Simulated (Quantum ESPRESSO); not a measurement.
## Iridium: heat capacity C_V against temperature, fitted and tested on a withheld row

The database entry behind the starting cell differs from later determinations by our own check (0.1 to 0.3 % short, probably kX units), so it need not match the best structure at ambient conditions.

System: Iridium, 1 Ir in the cell, space group Fm-3m. Cell as run: a = 2.694, b = 2.694, c = 2.694 Å, angles 60.0, 60.0, 60.0°, 1 atoms. From the study “Iridium (Fm-3m): electron-phonon coupling”.

Method: DFT LDA, scalar-relativistic, plane waves, PseudoDojo norm-conserving pseudopotentials (Quantum ESPRESSO 7.5). Settings shared by all rows: cutoff 68 Ry, 16×16×16 k-mesh, Marzari-Vanderbilt occupations, smearing width 0.02 Ry, 4×4×4 q-mesh, acoustic sum rule “crystal”, DOS mesh 20×20×20. These are harmonic frequencies at zero temperature: anharmonic shifts and linewidths and thermal expansion are left out. Spin-orbit coupling is left out, which can matter for the heavy elements here.

Harmonic thermodynamic functions per atom, summed over the density of states scaled to three modes an atom; melting is ignored.

Results; the value marked ? is withheld:

```csv
temperature (K),heat capacity C_V (J/mol-atom/K)
0,0.00
50,7.34
100,17.36
200,22.67
300,23.90
400,24.35
500,24.56
600,24.68
700,24.75
800,24.79
900,24.82
1000,?
```

Q: What heat capacity C_V should the row at temperature = 1000 K hold? Fit a suitable law to the other rows.

**Law.** At high temperature the harmonic heat capacity approaches 3R as C_V = 3R (1 − Θ²/20T² + b/T⁴), a parabola in 1/T², with Θ the second-moment Debye temperature. Only rows above 0.85 × 3R are used. In symbols, C_V = c0 + c1 w + c2 w², w = 10⁴/T², with heat capacity C_V in J/mol-atom/K.

**Fit.** Least squares on 8 rows gives c0 = 24.9413, c1 = -9.5875 and c2 = 2.0067.

```csv
temperature (K),w,computed,fit,computed − fit
200,0.25,22.67,22.670,0.000
300,0.11111,23.90,23.901,-0.001
400,0.0625,24.35,24.350,0.000
500,0.04,24.56,24.561,-0.001
600,0.027778,24.68,24.677,0.003
700,0.020408,24.75,24.746,0.004
800,0.015625,24.79,24.792,-0.002
900,0.012346,24.82,24.823,-0.003
```

The intercept, 24.94, stands against 3R = 24.94 J/(mol K). From the linear term, Θ = √(−20 × 10⁴ c1 / c0) = 277 K.

**Prediction.** At temperature = 1000 K, w = 0.01, so the law predicts 24.846 J/mol-atom/K. The computed value is 24.85 J/mol-atom/K, within one unit of its last digit of the prediction. The row lies beyond the fitted rows, so this is an extrapolation. The miss is of the size of the rounding of the printed values.

Measured cost of this study's runs, whether or not they are used above (LDA, Ir, 1 atom, k-mesh 16×16×16, cutoff 68 Ry, q-mesh 4×4×4), on shared hosts:

| program | run | hardware | wall time |
| --- | --- | --- | --- |
| Quantum ESPRESSO's ph.x | phonons by linear response | 4 MPI ranks of Arm Neoverse V1 | 57 min |
| Quantum ESPRESSO's matdyn.x | phonon density of states, Eliashberg function | 1 thread of Arm Neoverse V1 | 32 s |

Each time is that of one step. Some steps read the files of earlier runs, which need not all be listed here.

[Host names and launcher messages were left out of these logs when they were recorded.]

[Logs are printed without paths, hosts, clocks, repeated set-up lines and the standing remarks that a program may print on its own settings, such as how far it seeks lower states.]

[Hosts, paths, dates, database ids (printed as entryN), source tags and the programs' standing remarks are cut or masked in the printed files.]
